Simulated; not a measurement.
**Collinear magnetic orders of GdGe**

Does GdGe prefer parallel or opposed moments?

Calculated with an electronic-structure code; PBEsol with U = 6 eV on Gd f; plane-wave spin-polarised DFT, collinear, default PAW files, self-consistent single point.

## (1) Starting point

The structure is orthorhombic, space group Cmcm (No. 63). Conventional cell: a = 4.293 Å, b = 10.872 Å, c = 4.002 Å, α = 90.00°, β = 90.00°, γ = 90.00°. Nearest to Gd lie 7 Ge at 3.01 to 3.22 Å. Ge has 2 Ge at 2.66 Å and 7 Gd at 3.01 to 3.22 Å nearest. Farther neighbours are not listed.

## (2) Order 1, typed as ferro ++

The first start has every moment pointing the same way.

The input, input.yaml:

```yaml
crystal:
  lattice:
    - [2.1467476083, -5.4358715567, 0.0]
    - [2.1467476083, 5.4358715567, 0.0]
    - [0.0, 0.0, 4.00180246]
  atoms:
    - { symbol: Gd, position: [0.14087884, 0.85912116, 0.25], spin: 7.0 }
    - { symbol: Gd, position: [0.85912116, 0.14087884, 0.75], spin: 7.0 }
    - { symbol: Ge, position: [0.41955526, 0.58044474, 0.25] }
    - { symbol: Ge, position: [0.58044474, 0.41955526, 0.75] }
magnetization:
  spin_polarized: true
kpoints:
  mp_grid: { grid: [10, 10, 10] }
hamiltonian:
  xc: pbesol
  hubbard:
    sites: [{ species: Gd, l: f, u_eff: 6.0 }]
    projectors: ortho-atomic
scf:
  occupations: { method: fermi_dirac, width: 0.1 }
  lower_state_search: "off"
checkpoint:
  write: ground.run
  compress: false
  write_wavefunctions: false
  write_every: 100000
```

On the command line:

```bash
$ dft run input.yaml --threads 4 --pin off --max-ram 8192MiB --backend cpu --events-out ev --progress --plain --runs-dir out
```

Numbers of over 12 decimals in the logs are rounded to 6 here.

Output:

```text
Engine: dft, x86_64-unknown-linux-gnu
Pseudopotentials: kind: paw
Pseudopotential: Gd, paw, valence charge 18, recommended cutoff 420 eV (normal), Gd.paw
Pseudopotential: Ge, paw, valence charge 14, recommended cutoff 420 eV (normal), Ge.paw
Functional definition: PBEsol
  exchange = pbesol_x
  correlation = pbesol_c
Crystal: 4 atoms, lattice volume = 93.398 Å³
Basis set: ecut = 420 eV, 1837 PW (Γ)
Bands: 47, of which v1, the nominal top of the filled ones, is band 32 counted from 1 (31 counted from 0)
Symmetry: 8 space group operations
Space group: Cmcm (ITA 63), of the structure as read, at distance tolerance 4.5e-5 Å
Magnetic group: BNS 63.457 (UNI 555), of the structure as read, at distance tolerance 4.5e-5 Å
k-points: 186 of 1000
Non-local potential: Gd, projectors of the file, l = 0: 3, l = 1: 2, l = 2: 2, l = 3: 3
Non-local potential: Ge, projectors of the file, l = 0: 2, l = 1: 2, l = 2: 3, l = 3: 1
PAW form: soft (Blöchl's): semilocal exchange-correlation on the pseudo side does not see the compensation charge
PAW frozen core: Gd, regenerated for the run's functional, and the local potential with it (the file was generated under x = pbe(κ = 0.804, μ = 0.219515), c = pbe(β = 0.066725))
PAW frozen core: Ge, regenerated for the run's functional, and the local potential with it (the file was generated under x = pbe(κ = 0.804, μ = 0.219515), c = pbe(β = 0.066725))
PAW one-centre angular grid: Gd, 590 points (default); XC on 64 Gauss nodes
PAW one-centre angular grid: Ge, 590 points (default); XC on 64 Gauss nodes
Initial density: superposition of atomic densities (chi_scale 0.1, normalization cell, long waves kept (reshape's long-wave potential 0.01 eV rms))
Starting moments: Σ|m| = 14 μB on 2 of 4 sites
Initial wavefunctions: pseudopotential atomic-orbital guess
Functional: x = pbesol(κ = 0.804, μ = 0.123457), c = pbesol(β = 0.046)
SCF iter   1: F=—  HF=-26961.530366 eV  |F-HF|=—  |Δ(HF+E_count)|=         —  Δρ=2.46e-1 (↑2.09e-1 ↓2.46e-1)  dr2=3.84e0  dr2_m=4.40e1  M=15.494 μB ∫|m|=15.747 μB  β_m=1.00  ethr=3.10e-3  ⟨swp⟩=5.8  Hψ=64230  notcnv=0  defer=55
preconditioner: auto → Kerker (q_TF=auto, 2.562 Å⁻¹)  [metal: Δε(μ)=0.004 eV  Ē_g=16.190 eV  σ=0.100 eV  W_gap=0.01  n_scr=26 (ndim 8)  ℏωp=29.8 eV  f_vac=0.000  D(μ)=2.03/eV (n_scr^D=12)]
spin=Collinear: Kerker preconditioning applied to the charge; magnetization (m = ρ↑ − ρ↓) channel mixes plain (no charge-response kernel on spin).
SCF iter   2: F=—  HF=-26952.880779 eV  |F-HF|=—  |Δ(HF+E_count)|=    8.65e0  Δρ=3.30e-2 (↑1.65e-2 ↓3.30e-2)  dr2=2.00e0  dr2_m=2.22e-1  M=15.038 μB ∫|m|=15.324 μB  β_m=0.30  ethr=3.10e-3  ⟨swp⟩=2.1  Hψ=37764  notcnv=0  defer=318
SCF iter   3: F=—  HF=-26960.648157 eV  |F-HF|=—  |Δ(HF+E_count)|=    7.77e0  Δρ=1.75e-2 (↑1.75e-2 ↓1.48e-2)  dr2=8.50e-2  dr2_m=2.09e-1  M=14.956 μB ∫|m|=15.201 μB  β_m=0.30  ethr=3.10e-3  ⟨swp⟩=2.9  Hψ=37763  notcnv=0  defer=339
SCF iter   4: F=—  HF=-26963.592386 eV  |F-HF|=—  |Δ(HF+E_count)|=    2.94e0  Δρ=1.18e-2 (↑1.18e-2 ↓8.95e-3)  dr2=2.16e-2  dr2_m=8.88e-2  M=14.900 μB ∫|m|=15.129 μB  β_m=0.30  ethr=1.33e-4  ⟨swp⟩=2.6  Hψ=39289  notcnv=0  defer=306
SCF iter   5: F=—  HF=-26964.986977 eV  |F-HF|=—  |Δ(HF+E_count)|=    1.39e0  Δρ=7.93e-3 (↑7.93e-3 ↓5.46e-3)  dr2=7.62e-3  dr2_m=3.71e-2  M=14.862 μB ∫|m|=15.079 μB  β_m=0.30  ethr=3.37e-5  ⟨swp⟩=2.5  Hψ=36749  notcnv=0  defer=307
SCF iter   6: F=—  HF=-26965.660837 eV  |F-HF|=—  |Δ(HF+E_count)|=   6.74e-1  Δρ=4.48e-3 (↑4.48e-3 ↓4.20e-3)  dr2=4.83e-4  dr2_m=1.60e-2  M=14.838 μB ∫|m|=15.048 μB  β_m=0.30  ethr=1.19e-5  ⟨swp⟩=2.1  Hψ=33136  notcnv=0  defer=308
SCF iter   7: F=—  HF=-26965.994054 eV  |F-HF|=—  |Δ(HF+E_count)|=   3.33e-1  Δρ=3.05e-3 (↑3.05e-3 ↓2.79e-3)  dr2=4.32e-4  dr2_m=7.21e-3  M=14.816 μB ∫|m|=15.019 μB  β_m=0.30  ethr=7.55e-7  ⟨swp⟩=2.1  Hψ=33054  notcnv=0  defer=308
SCF iter   8: F=—  HF=-26966.160290 eV  |F-HF|=—  |Δ(HF+E_count)|=   1.66e-1  Δρ=2.00e-3 (↑2.00e-3 ↓1.90e-3)  dr2=2.44e-4  dr2_m=3.21e-3  M=14.797 μB ∫|m|=14.995 μB  β_m=0.30  ethr=6.76e-7  ⟨swp⟩=2.0  Hψ=33012  notcnv=0  defer=309
SCF iter   9: F=—  HF=-26966.243786 eV  |F-HF|=—  |Δ(HF+E_count)|=   8.35e-2  Δρ=1.49e-3 (↑1.14e-3 ↓1.49e-3)  dr2=3.16e-4  dr2_m=1.40e-3  M=14.782 μB ∫|m|=14.975 μB  β_m=0.30  ethr=3.81e-7  ⟨swp⟩=2.0  Hψ=32840  notcnv=0  defer=310
SCF iter  10: F=—  HF=-26966.285320 eV  |F-HF|=—  |Δ(HF+E_count)|=   4.15e-2  Δρ=1.03e-3 (↑9.02e-4 ↓1.03e-3)  dr2=8.28e-5  dr2_m=7.85e-4  M=14.770 μB ∫|m|=14.960 μB  β_m=0.30  ethr=3.81e-7  ⟨swp⟩=2.0  Hψ=30048  notcnv=0  defer=314
SCF iter  11: F=—  HF=-26966.306470 eV  |F-HF|=—  |Δ(HF+E_count)|=   2.11e-2  Δρ=7.53e-4 (↑7.53e-4 ↓7.44e-4)  dr2=2.63e-5  dr2_m=4.74e-4  M=14.761 μB ∫|m|=14.948 μB  β_m=0.30  ethr=1.29e-7  ⟨swp⟩=2.0  Hψ=29500  notcnv=0  defer=313
SCF iter  12: F=—  HF=-26966.316871 eV  |F-HF|=—  |Δ(HF+E_count)|=   1.04e-2  Δρ=5.74e-4 (↑5.74e-4 ↓5.61e-4)  dr2=1.03e-5  dr2_m=2.72e-4  M=14.753 μB ∫|m|=14.938 μB  β_m=0.30  ethr=4.11e-8  ⟨swp⟩=2.2  Hψ=32723  notcnv=0  defer=313
Mixer restart at iter 12: flushing history
spin-set hold released at iteration 12 (site moments contracting): the magnetisation degrees of freedom join the quasi-Newton model from the next iteration; the mixer history was flushed
SCF iter  13: F=—  HF=-26966.322067 eV  |F-HF|=—  |Δ(HF+E_count)|=   5.20e-3  Δρ=4.39e-4 (↑4.39e-4 ↓4.35e-4)  dr2=1.13e-5  dr2_m=1.61e-4  M=14.747 μB ∫|m|=14.930 μB  β_m=0.65  ethr=1.62e-8  ⟨swp⟩=2.3  Hψ=29585  notcnv=0  defer=313
SCF iter  14: F=—  HF=-26966.327445 eV  |F-HF|=—  |Δ(HF+E_count)|=   5.38e-3  Δρ=1.37e-4 (↑1.37e-4 ↓1.31e-4)  dr2=1.62e-5  dr2_m=1.42e-5  M=14.726 μB ∫|m|=14.904 μB  β_m=0.80  ethr=1.62e-8  ⟨swp⟩=3.1  Hψ=39680  notcnv=0  defer=313
SCF iter  15: F=—  HF=-26966.327480 eV  |F-HF|=—  |Δ(HF+E_count)|=   3.46e-5  Δρ=7.17e-5 (↑5.41e-5 ↓7.17e-5)  dr2=8.67e-6  dr2_m=2.82e-6  M=14.722 μB ∫|m|=14.898 μB  β_m=0.90  ethr=1.62e-8  ⟨swp⟩=2.0  Hψ=25025  notcnv=0  defer=314
SCF iter  16: F=—  HF=-26966.327494 eV  |F-HF|=—  |Δ(HF+E_count)|=   1.39e-5  Δρ=3.75e-5 (↑3.75e-5 ↓3.26e-5)  dr2=4.65e-6  dr2_m=5.76e-7  M=14.718 μB ∫|m|=14.894 μB  β_m=0.78  ethr=1.36e-8  ⟨swp⟩=2.0  Hψ=29404  notcnv=0  defer=314
SCF iter  17: F=—  HF=-26966.327494 eV  |F-HF|=—  |Δ(HF+E_count)|=   2.05e-7  Δρ=1.25e-5 (↑9.68e-6 ↓1.25e-5)  dr2=1.09e-6  dr2_m=4.02e-8  M=14.717 μB ∫|m|=14.892 μB  β_m=0.89  ethr=7.27e-9  ⟨swp⟩=2.0  Hψ=27772  notcnv=0  defer=314
SCF iter  18: F=-26966.327494 eV  HF=-26966.327494 eV  |F-HF|=5.65e-9  |Δ(HF+E_count)|=   1.20e-7  Δρ=3.31e-6 (↑3.31e-6 ↓2.61e-6)  dr2=2.53e-8  dr2_m=5.55e-9  M=14.716 μB ∫|m|=14.891 μB  ethr=1.56e-10  ⟨swp⟩=2.4  Hψ=51866  notcnv=0
SCF 1 converged in 18 iterations: F = -26966.327494 eV  dr2 = 2.53e-8
  greatest PAW one-centre occupation: 0.998 electrons in one spin orbital (limit 2), on the Ge atom at site 3 (counted from 0), in its partial waves of l = 2
SCF converged after 18 iterations
Magnetization: 14.7159 μB (39.3580 up, 24.6420 down)
Absolute magnetization: 14.8881 μB (∫|ρ↑−ρ↓|, with the PAW one-centre terms)
Spin contamination: 0.0289 ħ² per cell (⟨S²⟩ above its minimum at these occupations)
Per-site moments (μB) at R_I (Å): [(7.142562, 1.240508), (7.142562, 1.240508), (-0.033880, 1.096283), (-0.033880, 1.096283)]
Free energy (F): -26966.327494 eV
Harris-Foulkes:  -26966.327494 eV  (|F-HF|=5.65e-9)
Internal energy: -26966.251866 eV  (E = F + TS)
E sigma→0 (E₀):  -26966.289680 eV
Entropy (-TS):   -0.075628 eV (-18.907 meV/atom)
Fermi energy:    13.096388 eV
--- Per-component energies (eV) ---
  E_band       = -245.580975
  E_kinetic    = 1037.602912
  E_local      = -8304.957503  (includes V_loc(G=0)·N_el)
  E_nonlocal   = 1412.903558
  E_hartree    = 3561.059757
  E_xc         = -617.878675
  E_vxc        = -640.291067  (∫ρ·V_xc dr)
  E_hubbard    = 0.153294  (on-site DFT+U / exact-exchange correction)
  E_vhub       = -41.761969  (the Hubbard potential's part of the band-sum identity)
  E_paw        = -16646.662357  (= ΣΔE_a)
  E_vpaw       = -831.195449  (= ΣTr[D̂ρ^β])
  E_aug_tail   = 0.000584  (compensation charges beyond the density's cutoff)
  E_ewald      = -7411.631648
  E_core_change = 3.158214  (= ΣΔE_core)
  E_smearing   = -0.075628  (= −TS)
  E_closure    = 0.000000  (closes the sum)
  Σ components = -26966.327494   (vs F -26966.327494, Δ=0.00e0)
Occupation matrices written to <dir>
```

It took 80 s on 4 threads of Intel Xeon Platinum 8259CL at 2.50GHz (Skylake/Cascade Lake), shared host; peak memory 1.6 GiB.

Reading the cycles: dr2 is the Hartree energy of the density residual (eV), the measure of convergence; HF is the Harris–Foulkes estimate of the energy, which meets the free energy F at convergence.

Site moment by atom:

| atom | site moment (μB) |
| --- | --- |
| Gd1 | 7.14 |
| Gd2 | 7.14 |
| Ge3 | -0.03 |
| Ge4 | -0.03 |

The run ends ferromagnetic, with moments up to 7.14 μB.

## (3) Order 2, typed as antiferro +−

Now an order with opposed moments, at the same cutoff and smearing.

input.yaml, as its differences from that of step 2:

```diff
@@ -7,3 +7,3 @@
     - { symbol: Gd, position: [0.14087884, 0.85912116, 0.25], spin: 7.0 }
-    - { symbol: Gd, position: [0.85912116, 0.14087884, 0.75], spin: 7.0 }
+    - { symbol: Gd, position: [0.85912116, 0.14087884, 0.75], spin: -7.0 }
     - { symbol: Ge, position: [0.41955526, 0.58044474, 0.25] }
@@ -27 +27,6 @@
   write_every: 100000
+output:
+  write_density: true
+  write_potential: true
+  elf: true
+  volumetric_format: npy
```

Output:

```text
[...]
Crystal: 4 atoms, lattice volume = 93.398 Å³
Basis set: ecut = 420 eV, 1837 PW (Γ)
Bands: 47, of which v1, the nominal top of the filled ones, is band 32 counted from 1 (31 counted from 0)
Symmetry: 4 space group operations
[...]
k-points: 186 of 1000 (time reversal used)
[...]
Starting moments: Σ|m| = 14 μB on 2 of 4 sites
Starting magnetic order: antiferromagnet; an inversion exchanges its spin sublattices: spin-degenerate at every k-point
[...]
SCF iter   1: F=—  HF=-26961.692322 eV  |F-HF|=—  |Δ(HF+E_count)|=         —  Δρ=2.29e-1 (↑2.29e-1 ↓2.29e-1)  dr2=4.14e0  dr2_m=4.41e1  M=0.000 μB ∫|m|=15.283 μB  β_m=1.00  ethr=3.10e-3  ⟨swp⟩=5.8  Hψ=63070  notcnv=0  defer=138
[...]
SCF iter  16: F=-26966.298805 eV  HF=-26966.298805 eV  |F-HF|=2.87e-8  |Δ(HF+E_count)|=   4.36e-7  Δρ=4.99e-6 (↑4.99e-6 ↓4.99e-6)  dr2=4.59e-8  dr2_m=1.31e-8  M=-0.000 μB ∫|m|=14.560 μB  ethr=1.56e-10  ⟨swp⟩=10.5  Hψ=68011  notcnv=0
SCF 1 converged in 16 iterations: F = -26966.298805 eV  dr2 = 4.59e-8
[...]
SCF converged after 16 iterations
Magnetization: -0.0000 μB (32.0000 up, 32.0000 down)
Absolute magnetization: 14.5602 μB (∫|ρ↑−ρ↓|, with the PAW one-centre terms)
[...]
Per-site moments (μB) at R_I (Å): [(7.098763, 1.240508), (-7.098763, 1.240508), (0.00798099, 1.096283), (-0.00798098, 1.096283)]
Free energy (F): -26966.298805 eV
[...]
Internal energy: -26966.221536 eV  (E = F + TS)
E sigma→0 (E₀):  -26966.260171 eV
Entropy (-TS):   -0.077269 eV (-19.317 meV/atom)
Fermi energy:    13.045136 eV
[...]
--- Band table (eV; the first three rows and the last of 372) ---
  k-point 0 ↑: bands = [... 28 lower, 11.1954, 11.7343, 11.9480, 13.5052, 13.8779, 14.4797, 15.3242, 15.5358, ... 11 higher]
  k-point 1 ↑: bands = [... 28 lower, 10.8232, 11.1454, 12.6410, 13.4064, 13.4329, 14.3659, 15.1868, 15.5406, ... 11 higher]
  k-point 2 ↑: bands = [... 28 lower, 10.7816, 11.0304, 12.6621, 12.8387, 13.1115, 14.3236, 14.8141, 15.8460, ... 11 higher]
  k-point 185 ↓: bands = [... 28 lower, 9.1077, 11.4399, 11.7077, 12.7754, 13.1679, 14.5615, 14.9499, 15.2544, ... 11 higher]
Occupation matrices written to <dir>
```

It took 2.1 min on 4 threads; peak memory 1.6 GiB.

Site moment by atom:

| atom | site moment (μB) |
| --- | --- |
| Gd1 | 7.10 |
| Gd2 | -7.10 |
| Ge3 | 0.01 |
| Ge4 | -0.01 |

The run ends antiferromagnetic, with moments up to 7.10 μB, 7.17 meV an atom above the first run in free energy.

Spin density in the bc plane of the conventional cell at fractional x = 0.000, with atoms of Gd and Ge within 0.2 Å of it.

Ten even steps from '_' (-12 e/Å³) to '@' (13 e/Å³), each cell a mean:
```
====================================================++++======
==================================================++####++====
================================================++**@@@@**====
==================================================++####++====
====================================================++++======
==============================================================
========----==================================================
======::__..==================================================
======::__..==================================================
========----==================================================
==============================================================
```
Columns run along b (10.9 Å), rows up along c (4.0 Å), edges of the conventional cell, whose origin can differ from the input's. Atoms in or near the plane, at fractional coordinates: Gd at (0.86, 0.75), Gd at (0.14, 0.25), Ge at (0.58, 0.75), Ge at (0.42, 0.25).

Valence density in the bc plane of the conventional cell at fractional x = 0.000, with atoms of Gd and Ge within 0.2 Å of it. It is the smooth field of the valence electrons, not physical close to the nuclei.

Values in e/Å³, 6 rows by 16 columns, each cell a mean:
```
 0  0  0  0  0  0  0  0  1  4  1  0  1  4  3  0
 0  0  0  0  0  0  0  0  3 27  2  0  1 10  7  1
 0  0  0  0  0  0  0  0  1  1  0  0  0  2  2  0
 0  2  5  1  0  0  4  2  0  0  0  0  0  0  0  0
 0  5 11  3  0  1 21 10  0  0  0  0  0  0  0  0
 0  1  3  1  0  0  1  1  0  0  0  0  0  0  0  0
```
Columns run along b (10.9 Å), rows up along c (4.0 Å), edges of the conventional cell, whose origin can differ from the input's. Atoms in or near the plane, at fractional coordinates: Gd at (0.86, 0.75), Gd at (0.14, 0.25), Ge at (0.58, 0.75), Ge at (0.42, 0.25).

ELF in the bc plane of the conventional cell at fractional x = 0.000, with atoms of Gd and Ge within 0.2 Å of it. It is the smooth field of the valence electrons, not physical close to the nuclei.

Ten even steps from '_' (0.02) to '@' (0.80), each cell a mean:
```
................--++****++++****==----==****--..==%%@@@@##--..
..::::......::--++++++==--======--..__::++**--::##@@%%@@@@**..
..----::::::--==++++==--::--====::____..==**----%%@@++**@@##::
..::::......::--++++++==--======--..__::++**--::##@@%%%%@@**..
................--++****++++**++==----==****--..==%%@@@@##--..
....--++##**==..::++##**++==++****++++******==....--==--::....
..::##@@@@@@%%--::++**==::::--==++++==++++++++--..........::..
..==@@@@++%%@@++::++**--____..--==------==++++++--::..::::--::
..==@@@@++%%@@++::++++--____..--==------==++++++--::..::----::
..::##@@@@@@%%--::++**==::::--==++++==++++++++--....__....::::
....--**##**==..::++##**++==++****++++******==::..::==--::....
```
Columns run along b (10.9 Å), rows up along c (4.0 Å), edges of the conventional cell, whose origin can differ from the input's. Atoms in or near the plane, at fractional coordinates: Gd at (0.86, 0.75), Gd at (0.14, 0.25), Ge at (0.58, 0.75), Ge at (0.42, 0.25).

## (4) Order 3, typed as antiferro q=(1/2,1/2,0) +−+−

Wavevectors q are in fractions of the reciprocal vectors of the first cell as typed.

This order needs a doubled cell of 8 atoms.

input.yaml, the sections that differ from step 3:

```yaml
crystal:
  lattice:
    - [4.2934952166, -10.8717431134, 0.0]
    - [4.2934952166, 0.0, 0.0]
    - [0.0, 0.0, 4.00180246]
  atoms:
    - { symbol: Gd, position: [0.64087884, 0.85912116, 0.25], spin: 7.0 }
    - { symbol: Gd, position: [0.14087884, 0.85912116, 0.25], spin: -7.0 }
    - { symbol: Gd, position: [0.35912116, 0.14087884, 0.75], spin: 7.0 }
    - { symbol: Gd, position: [0.85912116, 0.14087884, 0.75], spin: -7.0 }
    - { symbol: Ge, position: [0.91955526, 0.58044474, 0.25] }
    - { symbol: Ge, position: [0.41955526, 0.58044474, 0.25] }
    - { symbol: Ge, position: [0.08044474, 0.41955526, 0.75] }
    - { symbol: Ge, position: [0.58044474, 0.41955526, 0.75] }
kpoints:
  mp_grid: { grid: [5, 10, 10] }
# magnetization, hamiltonian, scf, checkpoint: as in step 3
# output: removed
```

Output:

```text
[...]
Crystal: 8 atoms, lattice volume = 186.795 Å³
Basis set: ecut = 420 eV, 3659 PW (Γ)
Bands: 94, of which v1, the nominal top of the filled ones, is band 64 counted from 1 (63 counted from 0)
Symmetry: 8 space group operations
[...]
k-points: 108 of 500
[...]
Starting moments: Σ|m| = 28 μB on 4 of 8 sites
[...]
Per-site moments (μB) at R_I (Å): [(7.093592, 1.240508), (-7.093592, 1.240508), (7.093592, 1.240508), (-7.093592, 1.240508), (0.022001, 1.096283), (-0.022001, 1.096283), (0.022001, 1.096283), (-0.022001, 1.096283)]
Free energy (F): -53932.589474 eV
[...]
Internal energy: -53932.431610 eV  (E = F + TS)
E sigma→0 (E₀):  -53932.510542 eV
Entropy (-TS):   -0.157864 eV (-19.733 meV/atom)
Fermi energy:    13.045506 eV
[...]
Occupation matrices written to <dir>
[key lines of the parts left out:]
SCF converged after 17 iterations
Magnetization: 0.0000 μB (64.0000 up, 64.0000 down)
```

Wall time 93 s (4 threads); peak memory 3 GiB.

Site moment by atom:

| atom | site moment (μB) |
| --- | --- |
| Gd1 | 7.09 |
| Gd2 | -7.09 |
| Gd3 | 7.09 |
| Gd4 | -7.09 |
| Ge5 | 0.02 |
| Ge6 | -0.02 |
| Ge7 | 0.02 |
| Ge8 | -0.02 |

The run ends antiferromagnetic, with moments up to 7.09 μB, 8.19 meV an atom above the first run in free energy.

[end of part 1 of 2]

[Logs and program files are shortened in this print: banners, set-up blocks, solver, clock and traceback lines can be left out without a mark of their own.]

[Logs are printed without paths, hosts, clocks, repeated set-up lines and the standing remarks that a program may print on its own settings, such as how far it seeks lower states.]

[Hosts, paths, dates, database ids (printed as entryN), source tags and the programs' standing remarks are cut or masked in the printed files.]

[Where a cell is said to come from a database of computed structures, the database is the Materials Project.]
